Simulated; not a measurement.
# ThCl4 (I4_1/amd): the host for defect calculations, part 3 of 3

Before any defect goes in: ThCl4 (I4_1/amd) at rest, and how it screens a charge.

Plane-wave PAW DFT, PBEsol; relaxation of the host's cell and atoms (the session's first sound run).

So far. Step 3 (Dielectric tensors of the host): The principal values of the electronic dielectric tensor are 3.65, 4.06 and 4.06. The principal values of the static dielectric tensor are 6.61, 11.69 and 11.69.

### Step 7. Defect free supercell relaxed from displaced atoms

This step: plane-wave PAW DFT, PBEsol; relaxation of the defect-free supercell from random displacements, a test of the host's stability.

The input, pristine.rattled/input.yaml:

```yaml
crystal:
  lattice:
    - [0.0, 8.4476386511, 7.4970672084]
    - [8.4476386511, 0.0, 7.4970672084]
    - [8.4476386511, 8.4476386511, 0.0]
  atoms:
    - { symbol: Th, position: [0.125, 0.625, 0.875] }
    - { symbol: Th, position: [0.375, 0.875, 0.125] }
    - { symbol: Th, position: [0.625, 0.125, 0.375] }
    - { symbol: Th, position: [0.875, 0.375, 0.625] }
    - { symbol: Th, position: [0.0, 0.0, 0.0] }
    - { symbol: Th, position: [0.25, 0.25, 0.25] }
    - { symbol: Th, position: [0.5, 0.5, 0.5] }
    - { symbol: Th, position: [0.75, 0.75, 0.75] }
    - { symbol: Cl, position: [0.1206791874, 0.8061899428, 0.1938100572] }
    - { symbol: Cl, position: [0.3706791874, 0.0561899428, 0.4438100572] }
    - { symbol: Cl, position: [0.6206791874, 0.3061899428, 0.6938100572] }
    - { symbol: Cl, position: [0.8706791874, 0.5561899428, 0.9438100572] }
    - { symbol: Cl, position: [0.2456791874, 0.4311899428, 0.7543208126] }
    - { symbol: Cl, position: [0.4956791874, 0.6811899428, 0.0043208126] }
    - { symbol: Cl, position: [0.7456791874, 0.9311899428, 0.2543208126] }
    - { symbol: Cl, position: [0.9956791874, 0.1811899428, 0.5043208126] }
    - { symbol: Cl, position: [0.1293208126, 0.4438100572, 0.3706791874] }
    - { symbol: Cl, position: [0.3793208126, 0.6938100572, 0.6206791874] }
    - { symbol: Cl, position: [0.6293208126, 0.9438100572, 0.8706791874] }
    - { symbol: Cl, position: [0.8793208126, 0.1938100572, 0.1206791874] }
    - { symbol: Cl, position: [0.0043208126, 0.8188100572, 0.6811899428] }
    - { symbol: Cl, position: [0.2543208126, 0.0688100572, 0.9311899428] }
    - { symbol: Cl, position: [0.5043208126, 0.3188100572, 0.1811899428] }
    - { symbol: Cl, position: [0.7543208126, 0.5688100572, 0.4311899428] }
    - { symbol: Cl, position: [0.0688100572, 0.2543208126, 0.7456791874] }
    - { symbol: Cl, position: [0.3188100572, 0.5043208126, 0.9956791874] }
    - { symbol: Cl, position: [0.5688100572, 0.7543208126, 0.2456791874] }
    - { symbol: Cl, position: [0.8188100572, 0.0043208126, 0.4956791874] }
    - { symbol: Cl, position: [0.1938100572, 0.8793208126, 0.8061899428] }
    - { symbol: Cl, position: [0.4438100572, 0.1293208126, 0.0561899428] }
    - { symbol: Cl, position: [0.6938100572, 0.3793208126, 0.3061899428] }
    - { symbol: Cl, position: [0.9438100572, 0.6293208126, 0.5561899428] }
    - { symbol: Cl, position: [0.0561899428, 0.3706791874, 0.1293208126] }
    - { symbol: Cl, position: [0.3061899428, 0.6206791874, 0.3793208126] }
    - { symbol: Cl, position: [0.5561899428, 0.8706791874, 0.6293208126] }
    - { symbol: Cl, position: [0.8061899428, 0.1206791874, 0.8793208126] }
    - { symbol: Cl, position: [0.1811899428, 0.9956791874, 0.3188100572] }
    - { symbol: Cl, position: [0.4311899428, 0.2456791874, 0.5688100572] }
    - { symbol: Cl, position: [0.6811899428, 0.4956791874, 0.8188100572] }
    - { symbol: Cl, position: [0.9311899428, 0.7456791874, 0.0688100572] }
basis:
  ecutwfc: 420
  xc_grid: 2
hamiltonian:
  xc: pbesol
kpoints:
  mp_grid: { grid: [1, 1, 1], shift: [0.25, 0.25, 0.25] }
scf:
  occupations: { method: fermi_dirac, width: 0.01 }
  max_iter: 80
output:
  forces: true
relax:
  f_tol: 0.01
  max_steps: 120
  random_displacement: { amplitude: 0.08, seed: 8705 }
checkpoint:
  write: "../pristine.rattled.run"
  compress: false
  write_wavefunctions: false
  write_every: 100000
```

The run is started by

```console
dft run input.yaml --threads 4 --pin off --max-ram 7536MiB --backend cpu --events-out ev --progress --plain --runs-dir out
```

Numbers of over 12 decimals in the logs are rounded to 6 here.

The program printed:

```text
[...]
Crystal: 40 atoms, lattice volume = 1070.020 Å³
Basis set: ecut = 420 eV, 20853 PW (Γ), exchange–correlation on 160×160×160 points (8 copies of the dense FFT grid, shifted against one another)
Bands: 200, of which v1, the nominal top of the filled ones, is band 160 counted from 1 (159 counted from 0)
Symmetry: 1 space group operations
k-points: 1
[...]
SCF iter   1: F=—  HF=-138480.769914 eV  |F-HF|=—  |Δ(HF+E_count)|=         —  Δρ=5.60e-3  dr2=4.24e-1  ethr=1.77e-3  ⟨swp⟩=5.0  Hψ=746  notcnv=0
[...]
SCF iter   7: F=-138480.713389 eV  HF=-138480.713389 eV  |F-HF|=1.71e-7  |Δ(HF+E_count)|=   2.24e-6  Δρ=5.09e-6  dr2=6.14e-7  ethr=7.81e-10  ⟨swp⟩=4.0  Hψ=620  notcnv=0
SCF 1 converged in 7 iterations: F = -138480.713389 eV  dr2 = 6.14e-7
[...]
relax step   1: F+E_penalty+E_count = -138480.71338894 eV  Δ(F+E_penalty+E_count) = +0.000e0 eV  max|allowed force component| = 1.616e0 eV/Å  Δτ_max = 0.0000 Å  (7 SCF iters, dr2 threshold 2.50e-6 eV, accepted)
[...]
relax step   2: F+E_penalty+E_count = -138481.02146671 eV  Δ(F+E_penalty+E_count) = -3.081e-1 eV  max|allowed force component| = 1.147e0 eV/Å  Δτ_max = 0.1934 Å  (7 SCF iters, dr2 threshold 1.00e-4 eV, accepted)
relax step   3: F+E_penalty+E_count = -138481.46174269 eV  Δ(F+E_penalty+E_count) = -4.403e-1 eV  max|allowed force component| = 1.804e-2 eV/Å  Δτ_max = 0.1008 Å  (5 SCF iters, dr2 threshold 8.22e-5 eV, accepted)
relax step   4: F+E_penalty+E_count = -138481.46175805 eV  Δ(F+E_penalty+E_count) = -1.537e-5 eV  max|allowed force component| = 1.808e-2 eV/Å  Δτ_max = 0.0000 Å  (4 SCF iters, accepted)
SCF iter   1: F=—  HF=-138481.461622 eV  |F-HF|=—  |Δ(HF+E_count)|=         —  Δρ=3.67e-4  dr2=1.44e-3  ethr=1.78e-5  ⟨swp⟩=4.0  Hψ=419  notcnv=0  defer=8
[...]
SCF iter   6: F=-138481.462630 eV  HF=-138481.462630 eV  |F-HF|=9.81e-9  |Δ(HF+E_count)|=   8.20e-8  Δρ=8.11e-7  dr2=1.36e-8  ethr=3.13e-11  ⟨swp⟩=4.0  Hψ=675  notcnv=0
SCF 5 converged in 6 iterations: F = -138481.462630 eV  dr2 = 1.36e-8
relax step   5: F+E_penalty+E_count = -138481.46263024 eV  Δ(F+E_penalty+E_count) = -8.722e-4 eV  max|allowed force component| = 5.334e-3 eV/Å  Δτ_max = 0.0152 Å  (6 SCF iters, accepted)
SCF converged after 6 iterations
Free energy (F): -138481.462630 eV
[...]
Internal energy: -138481.462630 eV  (E = F + TS)
E sigma→0 (E₀):  -138481.462630 eV
Fermi energy:    6.003810 eV
[...]
--- Forces (eV/Å), atoms counted from 1 ---
  atom   1  Th     0.00125473     0.00320798     0.00024248
  atom   2  Th     0.00126432     0.00516939    -0.00028937
  atom   3  Th     0.00100703     0.00506715     0.00021776
  atom   4  Th     0.00052013     0.00533342     0.00058222
  atom   5  Th     0.00035190    -0.00468381    -0.00080359
  atom   6  Th    -0.00227007    -0.00369049    -0.00109464
  atom   7  Th    -0.00092708    -0.00504369    -0.00047606
  atom   8  Th     0.00010222    -0.00370321     0.00003883
  atom   9  Cl     0.00043385     0.00032978    -0.00171887
  atom  10  Cl     0.00092054     0.00156923    -0.00128166
  atom  11  Cl     0.00011439     0.00024136    -0.00112369
  atom  12  Cl     0.00004998     0.00099913    -0.00215839
  atom  13  Cl     0.00041489     0.00053825    -0.00142060
  atom  14  Cl     0.00011985    -0.00003762    -0.00161087
  atom  15  Cl     0.00130881     0.00009858    -0.00048080
  atom  16  Cl     0.00083531    -0.00019399    -0.00055263
  atom  17  Cl    -0.00156877    -0.00106827     0.00197809
  atom  18  Cl     0.00003905    -0.00087768     0.00181145
  atom  19  Cl    -0.00073831     0.00014035     0.00013206
  atom  20  Cl    -0.00052255     0.00013761     0.00097933
  atom  21  Cl     0.00046727    -0.00074499     0.00146752
  atom  22  Cl    -0.00030222    -0.00057201     0.00186707
  atom  23  Cl    -0.00097432    -0.00040879     0.00145593
  atom  24  Cl     0.00071706    -0.00174736     0.00136535
  atom  25  Cl    -0.00023559    -0.00285983    -0.00135878
  atom  26  Cl    -0.00179040    -0.00157135    -0.00139449
  atom  27  Cl    -0.00073900    -0.00229533    -0.00076263
  atom  28  Cl    -0.00044544    -0.00083184    -0.00064888
  atom  29  Cl     0.00083556    -0.00117909    -0.00085816
  atom  30  Cl     0.00028680    -0.00100367    -0.00100412
  atom  31  Cl     0.00034674    -0.00169010    -0.00007605
  atom  32  Cl    -0.00009049     0.00123103     0.00006307
  atom  33  Cl     0.00103691     0.00133603     0.00245939
  atom  34  Cl     0.00008282     0.00225844     0.00004403
  atom  35  Cl     0.00047656     0.00179777     0.00093434
  atom  36  Cl     0.00001027     0.00034786     0.00178842
  atom  37  Cl    -0.00170370     0.00224582     0.00110000
  atom  38  Cl    -0.00053249     0.00214129     0.00005700
  atom  39  Cl     0.00038352    -0.00108326     0.00020353
  atom  40  Cl    -0.00054243     0.00108422     0.00033048
  max |Σ_I F_I| component: 1.17e-5 eV/Å
--- Relaxed structure (5 steps of the walk, 5 accepted, 0 SCFs on fresh bases) ---
  F+E_penalty+E_count = -138481.46263024 eV   max|allowed force component| = 5.334e-3 eV/Å
  atoms:
    - { symbol: Th, position: [0.125797, 0.623686, 0.876211] }
    - { symbol: Th, position: [0.375787, 0.873827, 0.126217] }
    - { symbol: Th, position: [0.625694, 0.123615, 0.376244] }
    - { symbol: Th, position: [0.875602, 0.373614, 0.626414] }
    - { symbol: Th, position: [0.000976, -0.001485, 0.001255] }
    - { symbol: Th, position: [0.250754, 0.248639, 0.251361] }
    - { symbol: Th, position: [0.500894, 0.498489, 0.501267] }
    - { symbol: Th, position: [0.750874, 0.748596, 0.751281] }
    - { symbol: Cl, position: [0.121967, 0.804526, 0.194739] }
    - { symbol: Cl, position: [0.371929, 0.054303, 0.444655] }
    - { symbol: Cl, position: [0.621431, 0.304758, 0.695229] }
    - { symbol: Cl, position: [0.871555, 0.554901, 0.945102] }
    - { symbol: Cl, position: [0.246432, 0.429882, 0.755409] }
    - { symbol: Cl, position: [0.496595, 0.679884, 0.005543] }
    - { symbol: Cl, position: [0.746803, 0.929506, 0.255695] }
    - { symbol: Cl, position: [0.996507, 0.179707, 0.505647] }
    - { symbol: Cl, position: [0.130193, 0.442144, 0.372501] }
    - { symbol: Cl, position: [0.380504, 0.692007, 0.622367] }
    - { symbol: Cl, position: [0.630179, 0.942516, 0.872001] }
    - { symbol: Cl, position: [0.879927, 0.192508, 0.121943] }
    - { symbol: Cl, position: [0.005318, 0.817247, 0.682171] }
    - { symbol: Cl, position: [0.255006, 0.067609, 0.932486] }
    - { symbol: Cl, position: [0.504721, 0.317720, 0.182771] }
    - { symbol: Cl, position: [0.755250, 0.567139, 0.432323] }
    - { symbol: Cl, position: [0.069445, 0.253083, 0.747195] }
    - { symbol: Cl, position: [0.319280, 0.503274, 0.997407] }
    - { symbol: Cl, position: [0.569546, 0.753024, 0.247181] }
    - { symbol: Cl, position: [0.819375, 0.003143, 0.497188] }
    - { symbol: Cl, position: [0.194659, 0.877973, 0.807283] }
    - { symbol: Cl, position: [0.444847, 0.127805, 0.057691] }
    - { symbol: Cl, position: [0.694877, 0.377568, 0.307694] }
    - { symbol: Cl, position: [0.944219, 0.628176, 0.557186] }
    - { symbol: Cl, position: [0.057139, 0.369158, 0.130325] }
    - { symbol: Cl, position: [0.306845, 0.619601, 0.380603] }
    - { symbol: Cl, position: [0.556879, 0.869337, 0.630640] }
    - { symbol: Cl, position: [0.807036, 0.119123, 0.880593] }
    - { symbol: Cl, position: [0.181477, 0.994865, 0.319649] }
    - { symbol: Cl, position: [0.431582, 0.244684, 0.569726] }
    - { symbol: Cl, position: [0.682038, 0.494211, 0.820352] }
    - { symbol: Cl, position: [0.931885, 0.744510, 0.069884] }
```

It took 39 s on 4 threads of Arm Neoverse V1, shared host; peak memory 1.4 GiB; 2.5 min of CPU time.

Relaxation path:

| step | energy less that of the first step (eV) | largest force component (eV/Å) |
| --- | --- | --- |
| 1 | 0.0000 | 1.6156 |
| 2 | -0.3081 | 1.1470 |
| 3 | -0.7484 | 0.0180 |
| 4 | -0.7484 | 0.0181 |
| 5 | -0.7492 | 0.0053 |

The relaxed structure:

```xyz
40
Lattice="0.0000 8.4476 7.4971 8.4476 0.0000 7.4971 8.4476 8.4476 0.0000" Properties=species:S:1:pos:R:3 pbc="T T T"
Th   12.6706    8.4646    5.6189
Th    8.4480    4.2407    9.3684
Th    4.2226    8.4640    5.6176
Th    8.4479   12.6885    9.3655
Th   -0.0019    0.0188   -0.0038
Th    4.2238    4.2417    3.7440
Th    8.4456    8.4659    7.4924
Th   12.6704   12.6897   11.2416
Cl    8.4414    2.6754    6.9460
Cl    4.2150    6.8982    3.1955
Cl    8.4475   11.1227    6.9437
Cl   12.6715   15.3465   10.6942
Cl   10.0129    8.4632    5.0704
Cl    5.7902    4.2419    8.8201
Cl   10.0121    8.4687   12.5674
Cl    5.7896   12.6897    8.8182
Cl    6.8818    4.2466    4.2909
Cl   11.1034    8.4719    8.0407
Cl   15.3284   12.6899   11.7906
Cl    2.6564    8.4634    8.0401
Cl   12.6665    5.8077    6.1668
Cl    8.4484   10.0315    2.4187
Cl    4.2280    5.8077    6.1659
Cl    8.4431   10.0322    9.9140
Cl    8.4500    6.8987    2.4180
Cl   12.6772   11.1229    6.1667
Cl    8.4494    6.8994    9.9154
Cl    4.2266   11.1219    6.1665
Cl   14.2364    8.4641    8.0416
Cl    1.5670    4.2453    4.2932
Cl    5.7889    8.4694    8.0402
Cl   10.0135   12.6833   11.7884
Cl    4.2195    1.5836    3.1960
Cl    8.4494    5.8073    6.9456
Cl   12.6713   10.0317   10.6924
Cl    8.4452   14.2565    6.9435
Cl   11.1045    4.2333    8.8191
Cl    6.8798    8.4587    5.0700
Cl   11.1050   12.6916    8.8184
Cl    6.8797    8.4626   12.5680
```

The relaxation ends 19 meV an atom lower than the displaced start, with a largest force component of 0.0053 eV/Å.

### Step 8. Outcome

| Quantity | Value |
| --- | --- |
| primitive cell vectors, lengths | 7.052, 7.052, 7.052 Å |
| electronic dielectric constant | principal values (3.65, 4.06, 4.06) |
| static dielectric constant | principal values (6.61, 11.69, 11.69) |
| gap on the k-mesh of the response run (PBEsol) | 3.73 eV |
| supercell relaxed in its symmetry less the displaced and relaxed one | 0.000 eV |
| energy an atom at one point at (¼, ¼, ¼) less that on the dense mesh | -0.001 eV |

Step 7: The energy fell by 0.749 eV from the randomly displaced start; against the sites as typed, Cl37 ends farthest off, by 0.01 Å, once the mean shift is taken out. The displaced cell ends within 0.01 eV of the symmetric one relaxed in its symmetry, so no lower structure shows in this supercell. The k-mesh can miss the band edges, so this gap is an upper bound at this level. All at zero temperature.

[Logs are printed without paths, hosts, clocks, repeated set-up lines and the standing remarks that a program may print on its own settings, such as how far it seeks lower states.]

[Hosts, paths, dates, database ids (printed as entryN), source tags and the programs' standing remarks are cut or masked in the printed files.]

[Runs of the host that timed out are not shown.]

[For some hosts the program warned that the k-mesh of the response run may be too coarse for force constants and the static dielectric constant; such warnings are not always shown.]
